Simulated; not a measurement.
# Ga2CoS4: which magnetic order is lowest, part 2 of 2

A self-consistent run ends on one state, which hangs on the start. Several orders of Ga2CoS4 are therefore started and their energies compared.

Plane-wave spin-polarised DFT; first run at PBEsol with U = 2.8 eV on Co d; each input names its own settings.

So far, largest site moment (μB): step 2 (order 1, typed as ferro +) 2.30; step 3 (run 2 (antiferro q=(0,0,1/2) +−)) 2.30; step 4 (start 3: antiferro q=(0,1/2,0) +−) 2.29.

In doubt: couplings from runs with rigid moments are approximate, which bears on exchange couplings and what follows from them.

### 5. Start 4: antiferro q=(1/2,1/2,1/2) +−

Level of this step: PBEsol with U = 2.8 eV on Co d; plane-wave spin-polarised DFT, collinear, default PAW files, self-consistent single point.

The shells start from the occupation matrices of the lowest run so far, in the hope that the orders share one orbital state.

This order needs a doubled cell of 14 atoms.

This run holds the same structure in another cell (a 6.453 → 12.905 Å, b 12.905 → 10.514 Å, c 6.453 → 5.292 Å, α 131.6 → 90.0°, β 131.6 → 65.8°, γ 70.9 → 35.4°).

input.yaml reads:

```yaml
crystal:
  lattice:
    - [-5.291988, 5.291988, 10.51371]
    - [0.0, 0.0, 10.51371]
    - [0.0, 5.291988, 0.0]
  atoms:
    - { symbol: Ga, position: [0.0, 0.5, 0.0] }
    - { symbol: Ga, position: [0.5, 0.5, 0.0] }
    - { symbol: Ga, position: [0.5, 0.75, 0.5] }
    - { symbol: Ga, position: [0.0, 0.75, 0.5] }
    - { symbol: Co, position: [0.0, 0.0, 0.0], spin: 3.0 }
    - { symbol: Co, position: [0.5, 0.0, 0.0], spin: -3.0 }
    - { symbol: S, position: [0.251897, 0.621337, 0.988529] }
    - { symbol: S, position: [0.751897, 0.621337, 0.988529] }
    - { symbol: S, position: [0.740426, 0.88634, 0.507677] }
    - { symbol: S, position: [0.240426, 0.88634, 0.507677] }
    - { symbol: S, position: [0.759574, 0.367192, 0.492323] }
    - { symbol: S, position: [0.259574, 0.367192, 0.492323] }
    - { symbol: S, position: [0.248103, 0.125131, 0.011471] }
    - { symbol: S, position: [0.748103, 0.125131, 0.011471] }
magnetization:
  spin_polarized: true
kpoints:
  mp_grid: { grid: [4, 8, 8] }
hamiltonian:
  xc: pbesol
  hubbard:
    occupation_matrices:
      a2_more:
        matrix:
          - [0.9857, 0.0, 0.0, 0.0, 0.0]
          - [0.0, 0.986, 0.0, 0.0, 0.0]
          - [0.0, 0.0, 0.9859, 0.0, 0.0]
          - [0.0, 0.0, 0.0, 0.9893, 0.0035]
          - [0.0, 0.0, 0.0, 0.0035, 0.9861]
      a2_less:
        matrix:
          - [0.9718, 0.0012, -0.0002, 0.0, 0.0]
          - [0.0012, 0.2091, -0.0001, -0.0001, 0.0004]
          - [-0.0002, -0.0001, 0.2083, -0.0006, -0.0005]
          - [0.0, -0.0001, -0.0006, 0.9359, -0.1668]
          - [0.0, 0.0004, -0.0005, -0.1668, 0.2626]
    sites:
      - { site: 4, l: d, u_eff: 2.8, starting_ns: [{ spin: up, occupation_matrix: a2_more }, { spin: down, occupation_matrix: a2_less }] }
      - { site: 5, l: d, u_eff: 2.8, starting_ns: [{ spin: up, occupation_matrix: a2_less }, { spin: down, occupation_matrix: a2_more }] }
    projectors: ortho-atomic
scf:
  occupations: { method: fermi_dirac, width: 0.05 }
  lower_state_search: "off"
checkpoint:
  write: ground.run
  compress: false
  write_wavefunctions: false
  write_every: 100000
```

Command:

```console
$ dft run input.yaml --threads 4 --pin off --max-ram 8192MiB --backend cpu --events-out ev --progress --plain --runs-dir out
```

Numbers of over 12 decimals in the logs are rounded to 6 here.

What it wrote:

```text
[...]
Free energy (F): -32243.209146 eV
[...]
Internal energy: -32243.209145 eV  (E = F + TS)
E sigma→0 (E₀):  -32243.209146 eV
Entropy (-TS):   -0.000000 eV (-0.000 meV/atom)
Fermi energy:    6.269438 eV
[...]
--- Specified on-site occupations, and those of the state reported ---
  electrons in the specified blocks: 15.0414 specified, 15.0341 found
[...]
Occupation matrices written to <dir>
[key lines of the parts left out:]
SCF converged after 15 iterations
Magnetization: 0.0000 μB (67.0000 up, 67.0000 down)
```

Run time: 2.9 min. Hardware: 4 threads of Arm Neoverse V1, shared host; peak memory 4.2 GiB.

The run ends antiferromagnetic, with moments up to 2.30 μB, 0.458 meV an atom below the first run in free energy.

### 6. Run 5 (antiferro q=(0,0,1/2) +−)

The same order again, its shells started from the orbital state of the lowest run.

input.yaml, the sections that differ from step 5:

```yaml
crystal:
  lattice:
    - [-2.645994, 2.645994, 5.256855]
    - [2.645994, -2.645994, 5.256855]
    - [5.291988, 5.291988, -10.51371]
  atoms:
    - { symbol: Ga, position: [0.5, 0.5, 0.0] }
    - { symbol: Ga, position: [0.5, 0.5, 0.5] }
    - { symbol: Ga, position: [0.25, 0.75, 0.25] }
    - { symbol: Ga, position: [0.25, 0.75, 0.75] }
    - { symbol: Co, position: [0.0, 0.0, 0.0], spin: 3.0 }
    - { symbol: Co, position: [0.0, 0.0, 0.5], spin: -3.0 }
    - { symbol: S, position: [0.11366, 0.621337, 0.4942645] }
    - { symbol: S, position: [0.11366, 0.621337, 0.9942645] }
    - { symbol: S, position: [0.874869, 0.88634, 0.2538385] }
    - { symbol: S, position: [0.874869, 0.88634, 0.7538385] }
    - { symbol: S, position: [0.378663, 0.367192, 0.2461615] }
    - { symbol: S, position: [0.378663, 0.367192, 0.7461615] }
    - { symbol: S, position: [0.632808, 0.125131, 0.0057355] }
    - { symbol: S, position: [0.632808, 0.125131, 0.5057355] }
kpoints:
  mp_grid: { grid: [8, 8, 4] }
# magnetization, hamiltonian, scf, checkpoint: as in step 5
```

What it wrote:

```text
[...]
Crystal: 14 atoms, lattice volume = 294.438 Å³
Basis set: ecut = 420 eV, 5765 PW (Γ)
Bands: 84, of which v1, the nominal top of the filled ones, is band 67 counted from 1 (66 counted from 0)
Symmetry: 1 space group operations
k-points: 132 of 256 (time reversal used)
[...]
Starting moments: Σ|m| = 6 μB on 2 of 14 sites
[...]
Free energy (F): -32243.211127 eV
[...]
Internal energy: -32243.211127 eV  (E = F + TS)
E sigma→0 (E₀):  -32243.211127 eV
Entropy (-TS):   -0.000000 eV (-0.000 meV/atom)
Fermi energy:    6.322879 eV
[...]
--- Specified on-site occupations, and those of the state reported ---
  electrons in the specified blocks: 15.0414 specified, 15.0329 found
[...]
Occupation matrices written to <dir>
[key lines of the parts left out:]
SCF converged after 17 iterations
Magnetization: 0.0000 μB (67.0000 up, 67.0000 down)
```

Elapsed: 3.8 min, on 4 threads; peak memory 4.3 GiB.

The run ends antiferromagnetic, with moments up to 2.30 μB, 0.600 meV an atom below the first run in free energy.

It ends on the same state as the earlier run of this order.

### 7. Run 6 (ferro +)

The same order again, its shells started from the orbital state of the lowest run.

input.yaml reads:

```yaml
crystal:
  lattice:
    - [-2.645994, 2.645994, 5.256855]
    - [2.645994, -2.645994, 5.256855]
    - [2.645994, 2.645994, -5.256855]
  atoms:
    - { symbol: Ga, position: [0.5, 0.5, 0.0] }
    - { symbol: Ga, position: [0.25, 0.75, 0.5] }
    - { symbol: Co, position: [0.0, 0.0, 0.0], spin: 3.0 }
    - { symbol: S, position: [0.11366, 0.621337, 0.988529] }
    - { symbol: S, position: [0.874869, 0.88634, 0.507677] }
    - { symbol: S, position: [0.378663, 0.367192, 0.492323] }
    - { symbol: S, position: [0.632808, 0.125131, 0.011471] }
magnetization:
  spin_polarized: true
kpoints:
  mp_grid: { grid: [8, 8, 8] }
hamiltonian:
  xc: pbesol
  hubbard:
    occupation_matrices:
      a2_more:
        matrix:
          - [0.9857, 0.0, 0.0, 0.0, 0.0]
          - [0.0, 0.986, 0.0, 0.0, 0.0]
          - [0.0, 0.0, 0.9859, 0.0, 0.0]
          - [0.0, 0.0, 0.0, 0.9893, 0.0035]
          - [0.0, 0.0, 0.0, 0.0035, 0.9861]
      a2_less:
        matrix:
          - [0.9718, 0.0012, -0.0002, 0.0, 0.0]
          - [0.0012, 0.2091, -0.0001, -0.0001, 0.0004]
          - [-0.0002, -0.0001, 0.2083, -0.0006, -0.0005]
          - [0.0, -0.0001, -0.0006, 0.9359, -0.1668]
          - [0.0, 0.0004, -0.0005, -0.1668, 0.2626]
    sites:
      - { site: 2, l: d, u_eff: 2.8, starting_ns: [{ spin: up, occupation_matrix: a2_more }, { spin: down, occupation_matrix: a2_less }] }
    projectors: ortho-atomic
scf:
  occupations: { method: fermi_dirac, width: 0.05 }
  lower_state_search: "off"
checkpoint:
  write: ground.run
  compress: false
  write_wavefunctions: false
  write_every: 100000
```

What it wrote:

```text
[...]
Crystal: 7 atoms, lattice volume = 147.219 Å³
Basis set: ecut = 420 eV, 2897 PW (Γ)
Bands: 42, of which v1, the nominal top of the filled ones, is band 34 counted from 1 (33 counted from 0)
Symmetry: 1 space group operations
k-points: 260 of 512 (time reversal used)
[...]
Starting moments: Σ|m| = 3 μB on 1 of 7 sites
[...]
Free energy (F): -16121.601365 eV
[...]
Internal energy: -16121.601364 eV  (E = F + TS)
E sigma→0 (E₀):  -16121.601364 eV
Entropy (-TS):   -0.000000 eV (-0.000 meV/atom)
Fermi energy:    6.330459 eV
[...]
--- Specified on-site occupations, and those of the state reported ---
  electrons in the specified blocks: 7.5207 specified, 7.5145 found
[...]
Occupation matrices written to <dir>
[key lines of the parts left out:]
SCF converged after 15 iterations
Magnetization: 3.0000 μB (35.0000 up, 32.0000 down)
```

Wall time 2.3 min (4 threads); peak memory 2.5 GiB.

The run ends ferromagnetic, with moments up to 2.30 μB.

It ends on the same state as the earlier run of this order.

### 8. Ranking

Lowest of the starts tried; no proof of the ground state. Ranking, by row:

```tsv
typed order	final state	order kept	energy over the lowest (meV an atom)	energy (meV a magnetic atom)	largest moment (μB)	net moment (μB a cell)	atoms
antiferro q=(0,1/2,0) +-	antiferromagnetic	yes	0	0	2.289	0	14
antiferro q=(0,0,1/2) +-	antiferromagnetic	yes	1.252	8.761	2.298	0	14
antiferro q=(1/2,1/2,1/2) +-	antiferromagnetic	yes	1.393	9.752	2.297	0	14
ferro +	ferromagnetic	yes	1.851	12.96	2.302	3	7
```

### 9. Against a Heisenberg model

Couplings from a run on the lowest state (rigid moments), for some of the shells:

```tsv
pair	distance (Å)	mean J (meV)	range within the shell (meV)
Co–Co	5.29	-0.406	0
Co–Co	6.45	-0.129	0
Co–Co	7.48	-1.35	0
Co–Co	9.88	-0.125	0.12
Co–Co	10.51	-0.00369	0
Co–Co	10.58	8.2e-4	0
```

With E = −Σ J e·e over ordered pairs, summed pair by pair out to 11.77 Å, the orders cost (meV a magnetic atom):

```tsv
typed order	self-consistent	from the couplings
antiferro q=(0,1/2,0) +-	0.0	0.0
antiferro q=(0,0,1/2) +-	8.8	9.2
antiferro q=(1/2,1/2,1/2) +-	9.8	9.4
ferro +	13.0	15.5
```

### 10. Outcome

- lowest state found: antiferromagnetic (typed antiferro q=(0,1/2,0) +−)
- largest site moment in that state: 2.29 μB
- net moment a cell in that state: 0 μB
- next state: antiferromagnetic, 8.76 meV a magnetic atom higher

Of the runs that finished, the antiferromagnetic state from the start «antiferro q=(0,1/2,0) +−» lies lowest, with moments up to 2.29 μB, 8.8 meV a magnetic atom below the next, another antiferromagnetic state. The moments on Co change by no more than 1 % between the orders, so they keep their size. A coupling run on the lowest state with moments reads a negative rotation (-0.017 meV a cell at q = (-0.50, 0.00, 0.00) of its cell, a point of a coarse mesh), so another order, collinear or not, may lie lower; for orders in the ranking the self-consistent energies outweigh this reading. The couplings rank the orders as the self-consistent runs do; the largest miss is 2.53 meV, on an order at 13.0 meV.

What this leaves open: Only the starts of this study were tried; further patterns, canted and longer-period orders are not in the ranking. The cell is a computed entry of a database, at its computed volume; whether it is the phase that this substance takes at low temperature was not checked, so the results belong to this structure alone. The program's own search for lower states was off in the run that this rests on.

[Logs and program files are shortened in this print: banners, set-up blocks, solver, clock and traceback lines can be left out without a mark of their own.]

[Logs are printed without paths, hosts, clocks, repeated set-up lines and the standing remarks that a program may print on its own settings, such as how far it seeks lower states.]

[Hosts, paths, dates, database ids (printed as entryN), source tags and the programs' standing remarks are cut or masked in the printed files.]

[Where a cell is said to come from a database of computed structures, the database is the Materials Project.]
